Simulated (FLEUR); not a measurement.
## Magnetic state of NiS from several starts

A self-consistent run ends on one state, which hangs on the start. Several orders of NiS are started in FLEUR and their energies compared.

Program: FLEUR MaX-R8.1. Level of theory: PBE with U = 6 eV on Ni d; all-electron FLAPW, Dirac cores, scalar-relativistic bands. Results are calculated unless marked as measured.

Report form: the programs' logs are mostly left out.

The database entry behind the starting cell differs from later determinations by our own check (about 0.4 % short), so it need not match the best structure at ambient conditions.

### 1. Set-up

It takes space group P6_3/mmc (No. 194, hexagonal). Conventional cell: a = 3.425 Å, b = 3.425 Å, c = 5.340 Å, α = 90.00°, β = 90.00°, γ = 120.00°. Nearest to Ni lie 6 S at 2.39 Å and 2 Ni at 2.67 Å. Nearest to S lie 6 Ni at 2.39 Å. Farther neighbours and most contacts between anions are not listed.

### 2. Order 1, typed as ferro ++

The parallel start is the test of whether parallel moments hold. A Hubbard U acts on the open shell, since semilocal functionals spread its electrons too much.

inpgen writes inp.xml from crystal.txt; cutoffs, mixing, functional, smearing and local orbitals are then set in the file. The k list default-1 (kpts.xml, not shown) is a Γ-centred 10×10×6 mesh; where the ranks do not divide the number of points, some are split in two of half the weight.

inp.xml

```
<?xml version="1.0" encoding="UTF-8" standalone="no"?>
<fleurInput fleurInputVersion="0.39">
   <comment>
      NiS
   </comment>
   <calculationSetup>
      <cutoffs Kmax="4.31" Gmax="12.9" GmaxXC="12.9" numbands="0"/>
      <scfLoop itmax="120" minDistance="0.0001" maxIterBroyd="15" imix="Anderson" alpha="0.05" precondParam="0.0" spinf="2.0" sdNocoIR="T"/>
      <coreElectrons ctail="T" frcor="F" kcrel="0" coretail_lmax="0"/>
      <xcFunctional name="pbe" relativisticCorrections="F"/>
      <magnetism jspins="2"/>
      <soc l_soc="F" theta="0.0" phi="0.0" spav="F"/>
      <expertModes spex="0" secvar="F"/>
      <geometryOptimization l_f="F" forcealpha="1.0" forcemix="BFGS" epsdisp="0.00001" epsforce="0.00001"/>
      <ldaU l_linMix="F" mixParam="0.05" spinf="1.0"/>
   </calculationSetup>
   <cell>
      <bzIntegration valenceElectrons="48.0" mode="hist" fermiSmearingEnergy="0.00183747">
         <kPointListSelection listName="default-1"/>
         <xi:include xmlns:xi="http://www.w3.org/2001/XInclude" href="kpts.xml"> </xi:include>
      </bzIntegration>
      <xi:include xmlns:xi="http://www.w3.org/2001/XInclude" href="sym.xml"> </xi:include>
      <bulkLattice scale="1.0">
         <bravaisMatrix>
            <row-1>    6.4723119767927937    -0.0000000000188973     0.0000000000000000</row-1>
            <row-2>   -3.2361559883963968     5.6051865931226841     0.0000000000000000</row-2>
            <row-3>    0.0000000000000000     0.0000000000000000    10.0911375053639993</row-3>
         </bravaisMatrix>
      </bulkLattice>
   </cell>
   <atomSpecies>
      <species name="Nickel (Ni2.000" element="Ni" atomicNumber="28">
         <mtSphere radius="2.46" gridPoints="813" logIncrement="0.015"/>
         <atomicCutoffs lmax="10" lnonsphr="8"/>
         <electronConfig flipSpins="F">
            <coreConfig>(1s1/2) (2s1/2) (2p1/2) (2p3/2)</coreConfig>
            <valenceConfig>(3s1/2) (3p1/2) (3p3/2) (4s1/2) (3d3/2) (3d5/2)</valenceConfig>
            <stateOccupation state="(3d3/2)" spinUp="2.0" spinDown="1.2"/>
            <stateOccupation state="(3d5/2)" spinUp="3.0" spinDown="1.8"/>
         </electronConfig>
         <energyParameters s="4" p="4" d="3" f="4"/>
         <ldaU l="2" U="6.0" J="0.0" l_amf="F"/>
         <lo type="SCLO" l="0" n="3" eDeriv="0"/>
         <lo type="SCLO" l="1" n="3" eDeriv="0"/>
      </species>
      <species name="Sulfur (S)" element="S" atomicNumber="16">
         <mtSphere radius="1.74" gridPoints="575" logIncrement="0.02"/>
         <atomicCutoffs lmax="6" lnonsphr="4"/>
         <electronConfig flipSpins="F">
            <coreConfig>(1s1/2) (2s1/2) (2p1/2) (2p3/2)</coreConfig>
            <valenceConfig>(3s1/2) (3p1/2) (3p3/2)</valenceConfig>
            <stateOccupation state="(3p1/2)" spinUp="0.666667" spinDown="0.666667"/>
            <stateOccupation state="(3p3/2)" spinUp="1.333333" spinDown="1.333333"/>
         </electronConfig>
         <energyParameters s="3" p="3" d="3" f="4"/>
      </species>
   </atomSpecies>
   <atomGroups>
      <atomGroup species="Nickel (Ni2.000">
         <relPos label="                   1">.0000000000 .0000000000 .0000000000</relPos>
         <relPos label="                   2">.0000000000 .0000000000 1.000/2.000</relPos>
         <force calculate="T" relaxXYZ="TTT"/>
      </atomGroup>
      <atomGroup species="Sulfur (S)">
         <relPos label="                   3">1.000/3.000 -1.000/3.000 1.000/4.000</relPos>
         <relPos label="                   4">-1.000/3.000 1.000/3.000 -1.000/4.000</relPos>
         <force calculate="T" relaxXYZ="TTT"/>
      </atomGroup>
   </atomGroups>
   <output dos="F" band="F" slice="F">
      <bandDOS minEnergy="-.5*Htr" maxEnergy="0.5*Htr" sigma="0.015" storeEVData="T"/>
      <plotting iplot="0" polar="F">
         <plot TwoD="T" vec1="  1.0  0.0  0.0" vec2="  0.0  1.0  0.0" vec3="  0.0  0.0  1.0" zero="  0.0  0.0  0.0" file="plot"/>
      </plotting>
      <moessbauerParams electricFieldGradient="F" isomerShift="F" coreHyperfine="F" valenceHyperfine="F"/>
   </output>
</fleurInput>
```

crystal.txt

```
NiS
&input film=F cartesian=F /
3.42500000002  -0.00000000001  0.00000000000
-1.71250000001  2.96613700798  0.00000000000
0.00000000000  0.00000000000  5.34000000000
1.8897261246
1.0 1.0 1.0

4
28 0.00000000000  0.00000000000  0.00000000000 : 2.000
28 0.00000000000  0.00000000000  0.50000000000 : 2.000
16 0.33333333333  0.66666666667  0.25000000000
16 0.66666666667  0.33333333333  0.75000000000

&kpt div1=10 div2=10 div3=6 gamma=T /
```

On the command line:

```console
OMP_NUM_THREADS=1 inpgen -f crystal.txt > inpgen.log  # inp.xml is then edited as shown
OMP_NUM_THREADS=1 mpirun -n 8 fleur_MPI > fleur.log
```

Wall time 79 s (8 MPI ranks of Arm Neoverse V1, shared host); peak memory 0.52 GiB; 11 min of CPU time.

Spin moment in the muffin-tin sphere by atom:

```tsv
atom	spin moment in the muffin-tin sphere (μB)
Ni1	1.61
Ni2	1.61
S3	0.22
S4	0.22
```

Numbers from this step:

| Property | Result |
| --- | --- |
| free energy | -104488.9421 eV |
| program's band gap on this mesh (in a metal only a level spacing) | 0.1357 eV |
| magnetization | 3.990 μB |
| final state | ferromagnetic |

After 39 cycles the largest moment stands at 1.61 μB.

### 3. Order 2, typed as antiferro q=(0,1/2,0) +-+-

Another pattern of signs weighs the neighbour shells otherwise.

The cell is doubled to 8 atoms to hold this order. The mesh is halved along the doubled vector, so that both cells sample the same points. The k list default-1 (kpts.xml, not shown) is a Γ-centred 10×5×6 mesh.

inp.xml: that of step 2 with these lines changed.

```diff
@@ -17,3 +17,3 @@
    <cell>
-      <bzIntegration valenceElectrons="48.0" mode="hist" fermiSmearingEnergy="0.00183747">
+      <bzIntegration valenceElectrons="96.0" mode="hist" fermiSmearingEnergy="0.00183747">
          <kPointListSelection listName="default-1"/>
@@ -24,4 +24,4 @@
          <bravaisMatrix>
-            <row-1>    6.4723119767927937    -0.0000000000188973     0.0000000000000000</row-1>
-            <row-2>   -3.2361559883963968     5.6051865931226841     0.0000000000000000</row-2>
+            <row-1>    6.4723119767549990     0.0000000000000000     0.0000000000000000</row-1>
+            <row-2>   -6.4723119767549990    11.2103731863209575     0.0000000000000000</row-2>
             <row-3>    0.0000000000000000     0.0000000000000000    10.0911375053639993</row-3>
@@ -39,2 +39,16 @@
             <stateOccupation state="(3d5/2)" spinUp="3.0" spinDown="1.8"/>
+         </electronConfig>
+         <energyParameters s="4" p="4" d="3" f="4"/>
+         <ldaU l="2" U="6.0" J="0.0" l_amf="F"/>
+         <lo type="SCLO" l="0" n="3" eDeriv="0"/>
+         <lo type="SCLO" l="1" n="3" eDeriv="0"/>
+      </species>
+      <species name="Nickel (Ni-2.000" element="Ni" atomicNumber="28">
+         <mtSphere radius="2.46" gridPoints="813" logIncrement="0.015"/>
+         <atomicCutoffs lmax="10" lnonsphr="8"/>
+         <electronConfig flipSpins="F">
+            <coreConfig>(1s1/2) (2s1/2) (2p1/2) (2p3/2)</coreConfig>
+            <valenceConfig>(3s1/2) (3p1/2) (3p3/2) (4s1/2) (3d3/2) (3d5/2)</valenceConfig>
+            <stateOccupation state="(3d3/2)" spinUp="1.2" spinDown="2.0"/>
+            <stateOccupation state="(3d5/2)" spinUp="1.8" spinDown="3.0"/>
          </electronConfig>
@@ -60,3 +74,8 @@
          <relPos label="                   1">.0000000000 .0000000000 .0000000000</relPos>
-         <relPos label="                   2">.0000000000 .0000000000 1.000/2.000</relPos>
+         <relPos label="                   3">.0000000000 .0000000000 1.000/2.000</relPos>
+         <force calculate="T" relaxXYZ="TTT"/>
+      </atomGroup>
+      <atomGroup species="Nickel (Ni-2.000">
+         <relPos label="                   2">.0000000000 1.000/2.000 .0000000000</relPos>
+         <relPos label="                   4">.0000000000 1.000/2.000 1.000/2.000</relPos>
          <force calculate="T" relaxXYZ="TTT"/>
@@ -64,4 +83,9 @@
       <atomGroup species="Sulfur (S)">
-         <relPos label="                   3">1.000/3.000 -1.000/3.000 1.000/4.000</relPos>
-         <relPos label="                   4">-1.000/3.000 1.000/3.000 -1.000/4.000</relPos>
+         <relPos label="                   5">1.000/3.000 1.000/3.000 1.000/4.000</relPos>
+         <relPos label="                   8">-1.000/3.000 -1.000/3.000 -1.000/4.000</relPos>
+         <force calculate="T" relaxXYZ="TTT"/>
+      </atomGroup>
+      <atomGroup species="Sulfur (S)">
+         <relPos label="                   6">1.000/3.000 -1.000/6.000 1.000/4.000</relPos>
+         <relPos label="                   7">-1.000/3.000 1.000/6.000 -1.000/4.000</relPos>
          <force calculate="T" relaxXYZ="TTT"/>
```

crystal.txt

```
NiS
&input film=F cartesian=F /
3.42500000000  0.00000000000  0.00000000000
-3.42500000000  5.93227401600  0.00000000000
0.00000000000  0.00000000000  5.34000000000
1.8897261246
1.0 1.0 1.0

8
28 0.00000000000  0.00000000000  0.00000000000 : 2.000
28 0.00000000000  0.50000000000  0.00000000000 : -2.000
28 0.00000000000  0.00000000000  0.50000000000 : 2.000
28 0.00000000000  0.50000000000  0.50000000000 : -2.000
16 0.33333333340  0.33333333340  0.25000000000
16 0.33333333335  0.83333333335  0.25000000000
16 0.66666666665  0.16666666665  0.75000000000
16 0.66666666660  0.66666666660  0.75000000000

&kpt div1=10 div2=5 div3=6 gamma=T /
```

Run time: 11 min. Hardware: 8 MPI ranks; peak memory 1.3 GiB.

The run was cut off at its time limit.

After 29 cycles the density distance stands at 0.019 me/bohr³, above the threshold of 0.0001.

### 4. Start 3: antiferro q=(0,1/2,1/2) +-+-

Reversing part of the moments tests the sign of the couplings between them.

This order needs a doubled cell of 8 atoms. Its mesh is not equivalent to the first one. The k list default-1 (kpts.xml, not shown) is a Γ-centred 12×6×12 mesh.

inp.xml: that of step 3 with these lines changed.

```diff
@@ -26,3 +26,3 @@
             <row-2>   -6.4723119767549990    11.2103731863209575     0.0000000000000000</row-2>
-            <row-3>    0.0000000000000000     0.0000000000000000    10.0911375053639993</row-3>
+            <row-3>   -3.2361559883774995     5.6051865931604787    10.0911375053639993</row-3>
          </bravaisMatrix>
@@ -74,3 +74,3 @@
          <relPos label="                   1">.0000000000 .0000000000 .0000000000</relPos>
-         <relPos label="                   3">.0000000000 .0000000000 1.000/2.000</relPos>
+         <relPos label="                   3">.0000000000 -1.000/4.000 1.000/2.000</relPos>
          <force calculate="T" relaxXYZ="TTT"/>
@@ -79,3 +79,3 @@
          <relPos label="                   2">.0000000000 1.000/2.000 .0000000000</relPos>
-         <relPos label="                   4">.0000000000 1.000/2.000 1.000/2.000</relPos>
+         <relPos label="                   4">.0000000000 1.000/4.000 1.000/2.000</relPos>
          <force calculate="T" relaxXYZ="TTT"/>
@@ -83,4 +83,3 @@
       <atomGroup species="Sulfur (S)">
-         <relPos label="                   5">1.000/3.000 1.000/3.000 1.000/4.000</relPos>
-         <relPos label="                   8">-1.000/3.000 -1.000/3.000 -1.000/4.000</relPos>
+         <relPos label="                   5">1.000/3.000 5.000/24.000 1.000/4.000</relPos>
          <force calculate="T" relaxXYZ="TTT"/>
@@ -88,4 +87,8 @@
       <atomGroup species="Sulfur (S)">
-         <relPos label="                   6">1.000/3.000 -1.000/6.000 1.000/4.000</relPos>
-         <relPos label="                   7">-1.000/3.000 1.000/6.000 -1.000/4.000</relPos>
+         <relPos label="                   6">1.000/3.000 -7.000/24.000 1.000/4.000</relPos>
+         <force calculate="T" relaxXYZ="TTT"/>
+      </atomGroup>
+      <atomGroup species="Sulfur (S)">
+         <relPos label="                   7">-1.000/3.000 -5.000/24.000 -1.000/4.000</relPos>
+         <relPos label="                   8">-1.000/3.000 7.000/24.000 -1.000/4.000</relPos>
          <force calculate="T" relaxXYZ="TTT"/>
```

crystal.txt

```
NiS
&input film=F cartesian=F /
3.42500000000  0.00000000000  0.00000000000
-3.42500000000  5.93227401600  0.00000000000
-1.71250000000  2.96613700800  5.34000000000
1.8897261246
1.0 1.0 1.0

8
28 0.00000000000  0.00000000000  0.00000000000 : 2.000
28 0.00000000000  0.50000000000  0.00000000000 : -2.000
28 0.00000000000  0.75000000000  0.50000000000 : 2.000
28 0.00000000000  0.25000000000  0.50000000000 : -2.000
16 0.33333333330  0.20833333330  0.25000000000
16 0.33333333330  0.70833333330  0.25000000000
16 0.66666666660  0.79166666660  0.75000000000
16 0.66666666660  0.29166666660  0.75000000000

&kpt div1=12 div2=6 div3=12 gamma=T /
```

It took 12 min on 8 MPI ranks; peak memory 2.2 GiB.

The run was cut off at its time limit.

After 6 cycles the density distance stands at 8.1 me/bohr³, still falling.

### 5. Run 4 (antiferro +-)

The k list default-1 (kpts.xml, not shown) is a Γ-centred 10×10×6 mesh.

inp.xml: that of step 4 with these lines changed.

```diff
@@ -17,3 +17,3 @@
    <cell>
-      <bzIntegration valenceElectrons="96.0" mode="hist" fermiSmearingEnergy="0.00183747">
+      <bzIntegration valenceElectrons="48.0" mode="hist" fermiSmearingEnergy="0.00183747">
          <kPointListSelection listName="default-1"/>
@@ -24,5 +24,5 @@
          <bravaisMatrix>
-            <row-1>    6.4723119767549990     0.0000000000000000     0.0000000000000000</row-1>
-            <row-2>   -6.4723119767549990    11.2103731863209575     0.0000000000000000</row-2>
-            <row-3>   -3.2361559883774995     5.6051865931604787    10.0911375053639993</row-3>
+            <row-1>    6.4723119767927937    -0.0000000000188973     0.0000000000000000</row-1>
+            <row-2>   -3.2361559883963968     5.6051865931226841     0.0000000000000000</row-2>
+            <row-3>    0.0000000000000000     0.0000000000000000    10.0911375053639993</row-3>
          </bravaisMatrix>
@@ -74,3 +74,2 @@
          <relPos label="                   1">.0000000000 .0000000000 .0000000000</relPos>
-         <relPos label="                   3">.0000000000 -1.000/4.000 1.000/2.000</relPos>
          <force calculate="T" relaxXYZ="TTT"/>
@@ -78,4 +77,3 @@
       <atomGroup species="Nickel (Ni-2.000">
-         <relPos label="                   2">.0000000000 1.000/2.000 .0000000000</relPos>
-         <relPos label="                   4">.0000000000 1.000/4.000 1.000/2.000</relPos>
+         <relPos label="                   2">.0000000000 .0000000000 1.000/2.000</relPos>
          <force calculate="T" relaxXYZ="TTT"/>
@@ -83,12 +81,4 @@
       <atomGroup species="Sulfur (S)">
-         <relPos label="                   5">1.000/3.000 5.000/24.000 1.000/4.000</relPos>
-         <force calculate="T" relaxXYZ="TTT"/>
-      </atomGroup>
-      <atomGroup species="Sulfur (S)">
-         <relPos label="                   6">1.000/3.000 -7.000/24.000 1.000/4.000</relPos>
-         <force calculate="T" relaxXYZ="TTT"/>
-      </atomGroup>
-      <atomGroup species="Sulfur (S)">
-         <relPos label="                   7">-1.000/3.000 -5.000/24.000 -1.000/4.000</relPos>
-         <relPos label="                   8">-1.000/3.000 7.000/24.000 -1.000/4.000</relPos>
+         <relPos label="                   3">1.000/3.000 -1.000/3.000 1.000/4.000</relPos>
+         <relPos label="                   4">-1.000/3.000 1.000/3.000 -1.000/4.000</relPos>
          <force calculate="T" relaxXYZ="TTT"/>
```

crystal.txt

```
NiS
&input film=F cartesian=F /
3.42500000002  -0.00000000001  0.00000000000
-1.71250000001  2.96613700798  0.00000000000
0.00000000000  0.00000000000  5.34000000000
1.8897261246
1.0 1.0 1.0

4
28 0.00000000000  0.00000000000  0.00000000000 : 2.000
28 0.00000000000  0.00000000000  0.50000000000 : -2.000
16 0.33333333333  0.66666666667  0.25000000000
16 0.66666666667  0.33333333333  0.75000000000

&kpt div1=10 div2=10 div3=6 gamma=T /
```

It took 76 s on 8 MPI ranks; peak memory 0.58 GiB.

Numbers from this step:

```
free energy                                                       : -104489.3938 eV
program's band gap on this mesh (in a metal only a level spacing) : 1.466 eV
magnetization                                                     : 0 μB
final state                                                       : antiferromagnetic
largest moment                                                    : 1.386 μB
```

It lies 226 meV a seeded atom under the first start, and its largest moment is 1.39 μB against 1.61 μB.

### 6. Start 5: antiferro q=(0,0,1/2) +-+-

An opposed order shows whether neighbours prefer unlike signs.

This order needs a doubled cell of 8 atoms. The mesh is halved along the doubled vector, so that both cells sample the same points. The k list default-1 (kpts.xml, not shown) is a Γ-centred 10×10×3 mesh.

inp.xml: that of step 5 with these lines changed.

```diff
@@ -17,3 +17,3 @@
    <cell>
-      <bzIntegration valenceElectrons="48.0" mode="hist" fermiSmearingEnergy="0.00183747">
+      <bzIntegration valenceElectrons="96.0" mode="hist" fermiSmearingEnergy="0.00183747">
          <kPointListSelection listName="default-1"/>
@@ -26,3 +26,3 @@
             <row-2>   -3.2361559883963968     5.6051865931226841     0.0000000000000000</row-2>
-            <row-3>    0.0000000000000000     0.0000000000000000    10.0911375053639993</row-3>
+            <row-3>    0.0000000000000000     0.0000000000000000    20.1822750107279987</row-3>
          </bravaisMatrix>
@@ -74,2 +74,3 @@
          <relPos label="                   1">.0000000000 .0000000000 .0000000000</relPos>
+         <relPos label="                   3">.0000000000 .0000000000 1.000/4.000</relPos>
          <force calculate="T" relaxXYZ="TTT"/>
@@ -78,2 +79,3 @@
          <relPos label="                   2">.0000000000 .0000000000 1.000/2.000</relPos>
+         <relPos label="                   4">.0000000000 .0000000000 -1.000/4.000</relPos>
          <force calculate="T" relaxXYZ="TTT"/>
@@ -81,4 +83,12 @@
       <atomGroup species="Sulfur (S)">
-         <relPos label="                   3">1.000/3.000 -1.000/3.000 1.000/4.000</relPos>
-         <relPos label="                   4">-1.000/3.000 1.000/3.000 -1.000/4.000</relPos>
+         <relPos label="                   5">1.000/3.000 -1.000/3.000 1.000/8.000</relPos>
+         <force calculate="T" relaxXYZ="TTT"/>
+      </atomGroup>
+      <atomGroup species="Sulfur (S)">
+         <relPos label="                   6">1.000/3.000 -1.000/3.000 -3.000/8.000</relPos>
+         <force calculate="T" relaxXYZ="TTT"/>
+      </atomGroup>
+      <atomGroup species="Sulfur (S)">
+         <relPos label="                   7">-1.000/3.000 1.000/3.000 3.000/8.000</relPos>
+         <relPos label="                   8">-1.000/3.000 1.000/3.000 -1.000/8.000</relPos>
          <force calculate="T" relaxXYZ="TTT"/>
```

crystal.txt

```
NiS
&input film=F cartesian=F /
3.42500000002  -0.00000000001  0.00000000000
-1.71250000001  2.96613700798  0.00000000000
0.00000000000  0.00000000000  10.68000000000
1.8897261246
1.0 1.0 1.0

8
28 0.00000000000  0.00000000000  0.00000000000 : 2.000
28 0.00000000000  0.00000000000  0.50000000000 : -2.000
28 0.00000000000  0.00000000000  0.25000000000 : 2.000
28 0.00000000000  0.00000000000  0.75000000000 : -2.000
16 0.33333333333  0.66666666667  0.12500000000
16 0.33333333333  0.66666666667  0.62500000000
16 0.66666666667  0.33333333333  0.37500000000
16 0.66666666667  0.33333333333  0.87500000000

&kpt div1=10 div2=10 div3=3 gamma=T /
```

It took 7.5 min on 8 MPI ranks; peak memory 1.1 GiB; 60 min of CPU time.

This step gave:

```yaml
free_energy: -208978.4535 eV
program_s_band_gap_on_this_mesh_in_a_metal_only_a_level_spacing: 1.012 eV
magnetization: 0 μB
final_state: antiferromagnetic
largest_moment: 1.466 μB
```

It lies 142 meV a seeded atom under the first start, and its largest moment is 1.47 μB against 1.61 μB.

[end of part 1 of 2]

[Logs and program files are shortened in this print: banners, set-up blocks, solver, clock and traceback lines can be left out without a mark of their own.]

[Logs are printed without paths, hosts, clocks, repeated set-up lines and the standing remarks that a program may print on its own settings, such as how far it seeks lower states.]

[Hosts, paths, dates, database ids (printed as entryN), source tags and the programs' standing remarks are cut or masked in the printed files.]

[Where a cell is said to come from a database of computed structures, the database is the Materials Project.]
